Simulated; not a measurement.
**One crystal, many levels of theory: MoS2 (P6_3/mmc)**

Aim: the gap of MoS2 (P6_3/mmc) at several levels of theory on one structure, with the time that each takes.

Main program and level: unnamed code; density functionals, hybrids and G0W0, plane waves, PAW.

The database entry behind the starting cell differs from later determinations by our own check (about 0.3 % long), so it need not match the best structure at ambient conditions.

### Step 1. The structure

It takes space group P6_3/mmc (No. 194, hexagonal). The conventional cell has a = 3.169 Å, b = 3.169 Å, c = 12.324 Å, α = 90.00°, β = 90.00°, γ = 120.00°. Nearest to Mo lie 6 S at 2.41 Å. Nearest to S lie 3 Mo at 2.41 Å. Farther neighbours and most contacts between anions are not listed.

As a file:

```cif
data_structure
_symmetry_space_group_name_H-M 'P6_3/mmc'
_symmetry_Int_Tables_number 194
_cell_length_a 3.1690
_cell_length_b 3.1690
_cell_length_c 12.3240
_cell_angle_alpha 90.000
_cell_angle_beta 90.000
_cell_angle_gamma 120.000
_cell_volume 107.18
loop_
_atom_site_label
_atom_site_type_symbol
_atom_site_symmetry_multiplicity
_atom_site_Wyckoff_symbol
_atom_site_fract_x
_atom_site_fract_y
_atom_site_fract_z
_atom_site_occupancy
Mo1 Mo 2 c 0.33333 0.66667 0.25000 1
S1 S 4 f 0.33333 0.66667 0.62300 1
```

The cell and positions come from the Crystallography Open Database and are kept as given unless a step says otherwise.

The logs state that the PAW files were generated under PBE.

### Step 2. PBE on the 12×12×2 mesh

Levels along a band path and on the mesh show where this functional puts the band edges.

This step: DFT, PBE, plane waves, PAW; PAW set soft_1.

Input file input.yaml:

```yaml
crystal:
  lattice:
    - [3.169, 0.0, 0.0]
    - [-1.5845, 2.7444345046, 0.0]
    - [0.0, 0.0, 12.324]
  atoms:
    - { symbol: Mo, position: [0.3333333333, 0.6666666667, 0.25] }
    - { symbol: Mo, position: [0.6666666667, 0.3333333333, 0.75] }
    - { symbol: S, position: [0.3333333333, 0.6666666667, 0.623] }
    - { symbol: S, position: [0.6666666667, 0.3333333333, 0.123] }
    - { symbol: S, position: [0.3333333333, 0.6666666667, 0.877] }
    - { symbol: S, position: [0.6666666667, 0.3333333333, 0.377] }
kpoints:
  mp_grid: { grid: [12, 12, 2] }
  band_path:
    path:
      - [[0.0, 0.0, 0.0], [0.5, 0.0, 0.0], [0.33333333, 0.33333333, 0.0], [0.0, 0.0, 0.0], [0.0, 0.0, 0.5], [0.5, 0.0, 0.5], [0.33333333, 0.33333333, 0.5], [0.0, 0.0, 0.5]]
      - [[0.5, 0.0, 0.5], [0.5, 0.0, 0.0]]
      - [[0.33333333, 0.33333333, 0.5], [0.33333333, 0.33333333, 0.0]]
    npoints: 10
hamiltonian:
  xc: pbe
  pseudopotentials: { kind: paw, paw: { folder: soft_1 } }
scf:
  occupations: { method: fermi_dirac, width: 0.02 }
  n_extra_bands: 6
output:
  eigenvalues: true
  write_density: true
  write_potential: true
  elf: true
  volumetric_format: npy
```

Run with:

```
> dft run input.yaml --threads 4 --pin off --max-ram 138240MiB --backend cuda --events-out ev --progress --plain --runs-dir out --devices 1 --max-vram 26GiB
```

Numbers of over 12 decimals in the logs are rounded to 6 here.

The program printed:

```text
scf.n_extra_bands = 6 over 26 filled bands (N_el = 52.0): the run solves 32 bands
GPUs: using 1 of 1 available (devices: 1).
Engine: dft, x86_64-unknown-linux-gnu
Pseudopotentials: kind: paw
Pseudopotential: Mo, paw, valence charge 14, recommended cutoff 420 eV (normal), soft_1/Mo.paw
Pseudopotential: S, paw, valence charge 6, recommended cutoff 420 eV (normal), soft_1/S.paw
Functional definition: PBE
  parameter kappa = 0.804
  parameter beta = 0.066725
  exchange = pbe_x(kappa = kappa, mu = beta*pi^2/3)
  correlation = pbe_c(beta = beta)
device memory: the entry about to start is reckoned to put 2.7 GiB on a device that reports 52.0 GiB free (of which the cap on the GPU budget leaves the run 26.0 GiB)
GPU FFT provider: cuFFT
GPU libraries: cuBLAS 13.8.2, cuFFT 12.4.0, cuSOLVER 12.3.4
Crystal: 6 atoms, lattice volume = 107.183 Å³
Basis set: ecut = 420 eV, 2081 PW (Γ)
Bands: 32, of which v1, the nominal top of the filled ones, is band 26 counted from 1 (25 counted from 0)
Symmetry: 24 space group operations
Space group: P63/mmc (ITA 194), of the structure as read, at distance tolerance 4.8e-5 Å
k-points: 38 of 288
Non-local potential: Mo, projectors of the file, l = 0: 3, l = 1: 2, l = 2: 2, l = 3: 1
Non-local potential: S, projectors of the file, l = 0: 2, l = 1: 2, l = 2: 1
PAW form: soft (Blöchl's): semilocal exchange-correlation on the pseudo side does not see the compensation charge
PAW one-centre angular grid: Mo, 590 points (default); XC on 64 Gauss nodes
PAW one-centre angular grid: S, 110 points (default); XC on 64 Gauss nodes
Initial density: superposition of atomic densities (chi_scale 0.1, normalization cell, long waves kept (reshape's long-wave potential 0.07 eV rms))
Initial wavefunctions: pseudopotential atomic-orbital guess
GPU buffer pool allocated for 51840 grid points (all kernels)
GPU transforms: local potential and band sums: pruned to the plane-wave sphere, on 24×24×90
Functional: x = pbe(κ = 0.804, μ = 0.219515), c = pbe(β = 0.066725)
SCF iter   1: F=—  HF=-13527.129012 eV  |F-HF|=—  |Δ(HF+E_count)|=         —  Δρ=6.09e-2  dr2=5.01e0  ethr=3.10e-3  ⟨swp⟩=9.1  Hψ=6716  notcnv=0
preconditioner: auto → Resta (q_TF=auto, 2.418 Å⁻¹)  ε∞=7.9  [insulator: Δε(μ)=0.762 eV  Ē_g=8.169 eV  σ=0.020 eV  W_gap=1.00  n_scr=26 (ndim 8)  ℏωp=21.5 eV  f_vac=0.001  D(μ)=0.00/eV (n_scr^D=0)  ε∞_Penn≈7.9]
SCF iter   2: F=—  HF=-13525.971958 eV  |F-HF|=—  |Δ(HF+E_count)|=    1.16e0  Δρ=3.17e-2  dr2=1.34e0  ethr=3.10e-3  ⟨swp⟩=2.4  Hψ=2301  notcnv=0
SCF iter   3: F=—  HF=-13525.609241 eV  |F-HF|=—  |Δ(HF+E_count)|=   3.63e-1  Δρ=5.61e-3  dr2=4.81e-2  ethr=2.58e-3  ⟨swp⟩=2.8  Hψ=2154  notcnv=0
SCF iter   4: F=—  HF=-13525.608435 eV  |F-HF|=—  |Δ(HF+E_count)|=   8.06e-4  Δρ=1.34e-3  dr2=2.58e-3  ethr=9.25e-5  ⟨swp⟩=2.4  Hψ=2226  notcnv=0  defer=19
SCF iter   5: F=—  HF=-13525.610400 eV  |F-HF|=—  |Δ(HF+E_count)|=   1.96e-3  Δρ=5.03e-4  dr2=4.55e-4  ethr=4.95e-6  ⟨swp⟩=2.5  Hψ=2583  notcnv=0  defer=19
SCF iter   6: F=—  HF=-13525.610596 eV  |F-HF|=—  |Δ(HF+E_count)|=   1.96e-4  Δρ=9.16e-5  dr2=1.14e-5  ethr=8.75e-7  ⟨swp⟩=2.1  Hψ=1774  notcnv=0  defer=19
SCF iter   7: F=—  HF=-13525.610664 eV  |F-HF|=—  |Δ(HF+E_count)|=   6.77e-5  Δρ=2.58e-5  dr2=6.01e-7  ethr=2.18e-8  ⟨swp⟩=2.5  Hψ=2064  notcnv=0  defer=19
SCF iter   8: F=-13525.610665 eV  HF=-13525.610665 eV  |F-HF|=2.83e-8  |Δ(HF+E_count)|=   1.72e-6  Δρ=4.58e-6  dr2=3.36e-8  ethr=1.92e-10  ⟨swp⟩=7.6  Hψ=4630  notcnv=0
SCF 1 converged in 8 iterations: F = -13525.610665 eV  dr2 = 3.36e-8
[...]
device memory: the entry about to start is reckoned to put 4.0 GiB on a device that reports 51.9 GiB free (of which the cap on the GPU budget leaves the run 26.0 GiB)
NSCF: frozen V_eff on 93 k-points, pencils in batches of 32, up to order 144
SCF converged after 8 iterations
Free energy (F): -13525.610665 eV
Harris-Foulkes:  -13525.610665 eV  (|F-HF|=2.83e-8)
Internal energy: -13525.610665 eV  (E = F + TS)
E sigma→0 (E₀):  -13525.610665 eV
Fermi energy:    11.316721 eV
--- Per-component energies (eV) ---
  E_band       = -312.681048
  E_kinetic    = 1268.381975
  E_local      = -3914.530831  (includes V_loc(G=0)·N_el)
  E_nonlocal   = 433.745203
  E_hartree    = 1514.132363
  E_xc         = -708.952782
  E_vxc        = -771.574701  (∫ρ·V_xc dr)
  E_paw        = -8857.170238  (= ΣΔE_a)
  E_vpaw       = -356.972143  (= ΣTr[D̂ρ^β])
  E_aug_tail   = 0.000091  (compensation charges beyond the density's cutoff)
  E_ewald      = -3261.216446
  E_smearing   = -0.000000  (= −TS)
  E_closure    = 0.000000  (closes the sum)
  Σ components = -13525.610665   (vs F -13525.610665, Δ=0.00e0)
--- Band table (eV; the first three rows and the last of 38) ---
  k-point 0: bands = [... 22 lower, 8.7626, 9.7077, 9.7452, 10.8921, 12.9899, 12.9899, 13.0181, 13.0181, ... 2 higher]
  k-point 1: bands = [... 22 lower, 8.7393, 8.7393, 10.6257, 10.6257, 12.9954, 12.9954, 12.9954, 12.9954, ... 2 higher]
  k-point 2: bands = [... 22 lower, 8.8438, 9.7546, 9.8489, 10.6878, 12.8733, 12.9140, 12.9778, 13.0273, ... 2 higher]
  k-point 37: bands = [... 22 lower, 8.0209, 8.0209, 10.1956, 10.1956, 11.9414, 11.9414, 13.1942, 13.1942, ... 2 higher]
```

Elapsed: 7 s, on 1 × NVIDIA H100 80GB HBM3 (shared by 3 runs) with 4 threads of AMD EPYC 7R13 (Zen 3), shared host; peak memory 0.95 GiB; 4.8 s of CPU time.

Numbers from this step:

```
filled bands         : 26
gap                  : 0.8851 eV
valence top at       : Γ
conduction bottom at : k = (0.167, 0.167, 0.000)
least direct gap     : 1.654 eV
```

Over mesh and path the gap is 0.885 eV, from k = Γ to k = (0.167, 0.167, 0.000). The least direct gap found is 1.654 eV, at k = (0.333, 0.333, 0.000).

### Step 3. PBE+SOC on the 12×12×2 mesh

This run has two-component orbitals with spin-orbit coupling.

This step: DFT, PBE with spin-orbit coupling, plane waves, PAW; PAW set soft_1.

Input file input.yaml:

```yaml
crystal:
  lattice:
    - [3.169, 0.0, 0.0]
    - [-1.5845, 2.7444345046, 0.0]
    - [0.0, 0.0, 12.324]
  atoms:
    - { symbol: Mo, position: [0.3333333333, 0.6666666667, 0.25] }
    - { symbol: Mo, position: [0.6666666667, 0.3333333333, 0.75] }
    - { symbol: S, position: [0.3333333333, 0.6666666667, 0.623] }
    - { symbol: S, position: [0.6666666667, 0.3333333333, 0.123] }
    - { symbol: S, position: [0.3333333333, 0.6666666667, 0.877] }
    - { symbol: S, position: [0.6666666667, 0.3333333333, 0.377] }
kpoints:
  mp_grid: { grid: [12, 12, 2] }
  band_path:
    path:
      - [0.0, 0.0, 0.0]
      - [0.5, 0.0, 0.0]
      - [0.33333333, 0.33333333, 0.0]
      - [0.0, 0.0, 0.5]
      - [0.5, 0.0, 0.5]
      - [0.33333333, 0.33333333, 0.5]
      - [0.1666666667, 0.1666666667, 0.0]
    npoints: 1
hamiltonian:
  xc: pbe
  pseudopotentials: { kind: paw_fr, paw: { folder: soft_1 } }
scf:
  occupations: { method: fermi_dirac, width: 0.02 }
  n_extra_bands: 12
magnetization:
  noncollinear: true
  spin_orbit: true
output:
  eigenvalues: true
```

The program printed:

```text
[...]
GPUs: using 1 of 1 available (devices: 1).
[...]
non-collinear run that drives no moment, with spin-orbit: no starting moment large enough to seed its density (crystal.atoms[].spin), no starting occupations that ask for one, no magnetisation constraint and no magnetic field, so the semilocal B_xc is pinned to zero
[...]
GPU FFT provider: cuFFT
GPU libraries: cuBLAS 13.8.2, cuFFT 12.4.0, cuSOLVER 12.3.4
Crystal: 6 atoms, lattice volume = 107.183 Å³
Basis set: ecut = 420 eV, 2081 PW (Γ)
Bands: 64, of which v1, the nominal top of the filled ones, is band 52 counted from 1 (51 counted from 0)
Symmetry: 24 space group operations + 24 with time reversal
[...]
k-points: 38 of 288
Projection manifold: j_resolved (fully-relativistic pseudo-atomic orbitals)
[...]
GPU buffer pool allocated for 51840 grid points (all kernels)
[...]
site 1: m = (+0.0000, +0.0000, +0.0000) μB, |m| = 0.0000 μB  (R = 0.99 Å)
  site 2: m = (+0.0000, +0.0000, +0.0000) μB, |m| = 0.0000 μB  (R = 0.99 Å)
  site 3: m = (+0.0000, +0.0000, +0.0000) μB, |m| = 0.0000 μB  (R = 0.99 Å)
  site 4: m = (+0.0000, +0.0000, +0.0000) μB, |m| = 0.0000 μB  (R = 0.99 Å)
  site 5: m = (+0.0000, +0.0000, +0.0000) μB, |m| = 0.0000 μB  (R = 0.99 Å)
Free energy (F): -13527.967839 eV
[...]
Internal energy: -13527.967839 eV  (E = F + TS)
E sigma→0 (E₀):  -13527.967839 eV
Fermi energy:    11.318669 eV
[...]
--- Band table (eV; the first three rows and the last of 38) ---
  k-point 0: bands = [... 48 lower, 9.7521, 9.7521, 10.8968, 10.8968, 12.9481, 12.9481, 12.9769, 12.9769, ... 8 higher]
  k-point 1: bands = [... 48 lower, 10.6297, 10.6297, 10.6297, 10.6297, 12.9554, 12.9554, 12.9554, 12.9554, ... 8 higher]
  k-point 2: bands = [... 48 lower, 9.8517, 9.8517, 10.6919, 10.6919, 12.8639, 12.8639, 12.9051, 12.9051, ... 8 higher]
  k-point 37: bands = [... 48 lower, 10.1244, 10.1244, 10.2707, 10.2707, 11.9388, 11.9388, 11.9417, 11.9417, ... 8 higher]
[key lines of the parts left out:]
SCF converged after 9 iterations
Magnetization: |M| = 0.0000 μB,  M = (+0.0000, +0.0000, +0.0000) μB
```

Elapsed: 13 s, on 1 × NVIDIA H100 80GB HBM3 (shared by 3 runs) with 4 threads; peak memory 0.95 GiB; 7.7 s of CPU time.

This step gave:

| Property | Result |
| --- | --- |
| gap | 0.8796 eV |
| valence top at | Γ |
| conduction bottom at | k = (0.167, 0.167, 0.000) |
| least direct gap | 1.621 eV |

Over mesh and listed points the gap is 0.880 eV, from k = Γ to k = (0.167, 0.167, 0.000). The least direct gap found is 1.621 eV, at k = (0.333, 0.333, 0.000). PBE+SOC against PBE: 0.880 − 0.885 = −0.005 eV, with the same mesh, set of files (read in its fully relativistic form for the spin-orbit run) and cutoff, and both edges at the same k points. The spin-orbit run sees mesh and listed points alone, so its gap is an upper bound: the coupling can move an edge off these points, and the change over the zone, its sign included where it is small, is not known.

### Step 4. HSE06 on the 6×6×2 mesh

HSE06 mixes in a quarter of exact exchange at short range.

This step: DFT, HSE06, plane waves, PAW; PAW set soft_1.

Changes to input.yaml since step 3:

```diff
@@ -13,3 +13,3 @@
 kpoints:
-  mp_grid: { grid: [12, 12, 2] }
+  mp_grid: { grid: [6, 6, 2] }
   band_path:
@@ -25,11 +25,12 @@
 hamiltonian:
-  xc: pbe
-  pseudopotentials: { kind: paw_fr, paw: { folder: soft_1 } }
+  xc: hse06
+  pseudopotentials: { kind: paw, paw: { folder: soft_1 } }
 scf:
-  occupations: { method: fermi_dirac, width: 0.02 }
-  n_extra_bands: 12
-magnetization:
-  noncollinear: true
-  spin_orbit: true
+  occupations: { method: fixed }
+  n_extra_bands: 6
 output:
   eigenvalues: true
+  write_density: true
+  write_potential: true
+  elf: true
+  volumetric_format: npy
```

The program printed:

```text
[...]
GPUs: using 1 of 1 available (devices: 1).
[...]
davidson cushion auto → on  (no smearing: the cushion is to keep the highest requested band from converging to the state above it; pin scf.eigensolver.cushion to override)
[...]
GPU FFT provider: cuFFT
GPU libraries: cuBLAS 13.8.2, cuFFT 12.4.0, cuSOLVER 12.3.4
Crystal: 6 atoms, lattice volume = 107.183 Å³
Basis set: ecut = 420 eV, 2081 PW (Γ)
[...]
Fermi energy:    10.517079 eV
[...]
--- Band table (eV; the first three rows and the last of 14) ---
  k-point 0: bands = [... 22 lower, 8.1896, 9.1006, 9.2673, 10.5171, 13.3394, 13.3394, 13.3709, 13.3709, ... 2 higher]
  k-point 1: bands = [... 22 lower, 8.1624, 8.1624, 10.2084, 10.2084, 13.3434, 13.3434, 13.3434, 13.3434, ... 2 higher]
  k-point 2: bands = [... 22 lower, 8.1971, 9.1315, 9.2011, 9.6733, 12.6395, 13.0197, 13.1042, 13.2370, ... 2 higher]
  k-point 13: bands = [... 22 lower, 7.2340, 7.2340, 9.8216, 9.8216, 12.0333, 12.0333, 13.5854, 13.5854, ... 2 higher]
[key lines of the parts left out:]
Free energy (F): -13531.627875 eV
```

It took 14 s on 1 × NVIDIA H100 80GB HBM3 (shared by 3 runs) with 4 threads; peak memory 1.3 GiB.

Numbers from this step:

```
gap                     : 1.445 eV
valence top at          : Γ
conduction bottom at    : k = (0.167, 0.167, 0.000)
least direct gap        : 2.116 eV
exact-exchange fraction : 0.25
```

Over mesh and listed points the gap is 1.445 eV, from k = Γ to k = (0.167, 0.167, 0.000). The least direct gap found is 2.116 eV, at k = (0.333, 0.333, 0.000). HSE06 against PBE: 1.445 − 0.885 = +0.560 eV. The runs also differ in mesh (12×12×2 and 6×6×2), so how much of this comes from the functional alone is not known.

### Step 5. HSE06+SOC on the 6×6×2 mesh

This step: DFT, HSE06 with spin-orbit coupling, plane waves, PAW; PAW set soft_1.

Changes to input.yaml since step 4:

```diff
@@ -26,11 +26,10 @@
   xc: hse06
-  pseudopotentials: { kind: paw, paw: { folder: soft_1 } }
+  pseudopotentials: { kind: paw_fr, paw: { folder: soft_1 } }
 scf:
-  occupations: { method: fixed }
-  n_extra_bands: 6
+  occupations: { method: fermi_dirac, width: 0.02 }
+  n_extra_bands: 12
+magnetization:
+  noncollinear: true
+  spin_orbit: true
 output:
   eigenvalues: true
-  write_density: true
-  write_potential: true
-  elf: true
-  volumetric_format: npy
```

The program printed:

```text
[...]
GPUs: using 1 of 1 available (devices: 1).
[...]
GPU FFT provider: cuFFT
GPU libraries: cuBLAS 13.8.2, cuFFT 12.4.0, cuSOLVER 12.3.4
Crystal: 6 atoms, lattice volume = 107.183 Å³
Basis set: ecut = 420 eV, 2081 PW (Γ)
Bands: 64, of which v1, the nominal top of the filled ones, is band 52 counted from 1 (51 counted from 0)
Symmetry: 24 space group operations + 24 with time reversal
[...]
--- Band table (eV; the first three rows and the last of 14) ---
  k-point 0: bands = [... 48 lower, 9.2767, 9.2767, 10.5235, 10.5235, 13.2906, 13.2906, 13.3228, 13.3228, ... 8 higher]
  k-point 1: bands = [... 48 lower, 10.2141, 10.2141, 10.2141, 10.2141, 13.2974, 13.2974, 13.2974, 13.2974, ... 8 higher]
  k-point 2: bands = [... 48 lower, 9.2085, 9.2085, 9.6780, 9.6780, 12.6380, 12.6380, 13.0197, 13.0197, ... 8 higher]
  k-point 13: bands = [... 48 lower, 9.7317, 9.7317, 9.9176, 9.9176, 12.0239, 12.0239, 12.0407, 12.0407, ... 8 higher]
[key lines of the parts left out:]
Magnetization: |M| = 0.0000 μB,  M = (+0.0000, +0.0000, +0.0000) μB
Free energy (F): -13529.459809 eV
Fermi energy:    11.223989 eV
```

Elapsed: 44 s, on 1 × NVIDIA H100 80GB HBM3 (shared by 3 runs) with 4 threads; peak memory 2.1 GiB; 85 s of CPU time.

This step gave:

```yaml
gap: 1.438 eV
valence_top_at: Γ
conduction_bottom_at: k = (0.167, 0.167, 0.000)
least_direct_gap: 2.063 eV
exact_exchange_fraction: 0.25
```

Over mesh and listed points the gap is 1.438 eV, from k = Γ to k = (0.167, 0.167, 0.000). The least direct gap found is 2.063 eV, at k = (0.333, 0.333, 0.000). HSE06+SOC against HSE06: 1.438 − 1.445 = −0.007 eV, with the same mesh, set of files (read in its fully relativistic form for the spin-orbit run) and cutoff, and both edges at the same k points. The spin-orbit run sees mesh and listed points alone, so its gap is an upper bound: the coupling can move an edge off these points, and the change over the zone, its sign included where it is small, is not known.

### Step 6. G0W0@PBE, 9×9×2 mesh, 1802 empty bands, screening to 380 eV, hard PAW files

G0W0 replaces the xc potential by a self-energy built once from the orbitals of the start. Levels are corrected in the window of bands that the input names, at points of the mesh.

This step: G0W0 on PBE, plane waves, PAW.

Input file input.yaml:

```yaml
crystal:
  lattice:
    - [3.169, 0.0, 0.0]
    - [-1.5845, 2.7444345046, 0.0]
    - [0.0, 0.0, 12.324]
  atoms:
    - { symbol: Mo, position: [0.3333333333, 0.6666666667, 0.25] }
    - { symbol: Mo, position: [0.6666666667, 0.3333333333, 0.75] }
    - { symbol: S, position: [0.3333333333, 0.6666666667, 0.623] }
    - { symbol: S, position: [0.6666666667, 0.3333333333, 0.123] }
    - { symbol: S, position: [0.3333333333, 0.6666666667, 0.877] }
    - { symbol: S, position: [0.6666666667, 0.3333333333, 0.377] }
kpoints:
  mp_grid: { grid: [9, 9, 2] }
hamiltonian:
  xc: pbe
  pseudopotentials: { kind: paw, source: dft }
scf:
  occupations: { method: fixed }
gw:
  n_empty_bands: 1802
  ecut_chi: 380
  qp_bands: [v2, c2]
  qp_kpoints: band_edges
  screening: { model: contour_deformation }
```

The program printed:

```text
GPUs: using 1 of 1 available (devices: 1).
[...]
GPU FFT provider: cuFFT
GPU libraries: cuBLAS 13.8.2, cuFFT 12.4.0, cuSOLVER 12.3.4
Crystal: 6 atoms, lattice volume = 107.183 Å³
Basis set: ecut = 510 eV, 2787 PW (Γ)
Bands: 32, of which v1, the nominal top of the filled ones, is band 26 counted from 1 (25 counted from 0)
Symmetry: 24 space group operations
[...]
k-points: 24 of 162
[...]
1    28     13.0347   -13.7555    -4.6304   -18.4565  0.7382    13.1054    13.1052  root
[...]
23    25     10.2355   -19.1782     0.0491   -18.8138  0.7360     9.9191     9.9202  root
    23    26     10.2355   -19.1782     0.0491   -18.8138  0.7360     9.9191     9.9202  root
    23    27     11.9816   -16.2156    -4.2594   -20.5456  0.7281    12.0523    12.0522  root
    23    28     11.9816   -16.2156    -4.2594   -20.5456  0.7281    12.0523    12.0522  root
[key lines of the parts left out:]
SCF converged after 9 iterations
Free energy (F): -13527.057943 eV
Fermi energy:    10.932668 eV
```

It took 13 min on 1 × NVIDIA H100 80GB HBM3 (shared by 3 runs) with 4 threads; peak memory 16 GiB; 27 min of CPU time.

Numbers from this step:

```
bands summed                                    : 1828
RPA ε∞ on this mesh (eigenvalues)               : 6.194, 14.56, 14.56
plane waves in the screening matrix             : 1755
G0W0 gap over the corrected points              : 1.360 eV
k of the valence top                            : 0, 0, 0
k of the conduction bottom                      : 0.1111, 0.2222, 0
starting gap on the mesh                        : 0.9599 eV
Z at the valence top                            : 0.7339
Z at the conduction bottom                      : 0.7433
least direct G0W0 gap over the corrected points : 2.038 eV
```

Over 17 of 24 irreducible mesh points the G0W0 gap is 1.360 eV, from k = Γ to k = (0.111, 0.222, 0.000). The PBE gap of this run on the mesh is 0.960 eV. The two states that bound the G0W0 gap lie that far apart at the start, so the correction of the gap is 1.360 − 0.960 = +0.400 eV.

(Part 1 of 2 ends here.)

[Paths, hosts, dates, memory and timing lines, banners, echoed tables and standing remarks are left out of the program output.]

[Logs are printed without paths, hosts, clocks, repeated set-up lines and the standing remarks that a program may print on its own settings, such as how far it seeks lower states.]

[Runs of the session that timed out or met a known fault of the program may be left out.]

[Cells called generated may have been cut or substituted from an entry of the Crystallography Open Database or the Materials Project.]

[Hosts, paths, dates, database ids (printed as entryN), source tags and the programs' standing remarks are cut or masked in the printed files.]

[Where an RPA ε∞ is given, it is that of the G0W0 mesh and is not shown converged in it. Names of k-points follow the symmetry that the program found, which can be lower than the space group named. Band edges on a path are those of the sampled points; other points can move an edge, and change direct to indirect where valleys lie close.]

[Hybrid gaps are those of their k-mesh and are not shown converged in it.]
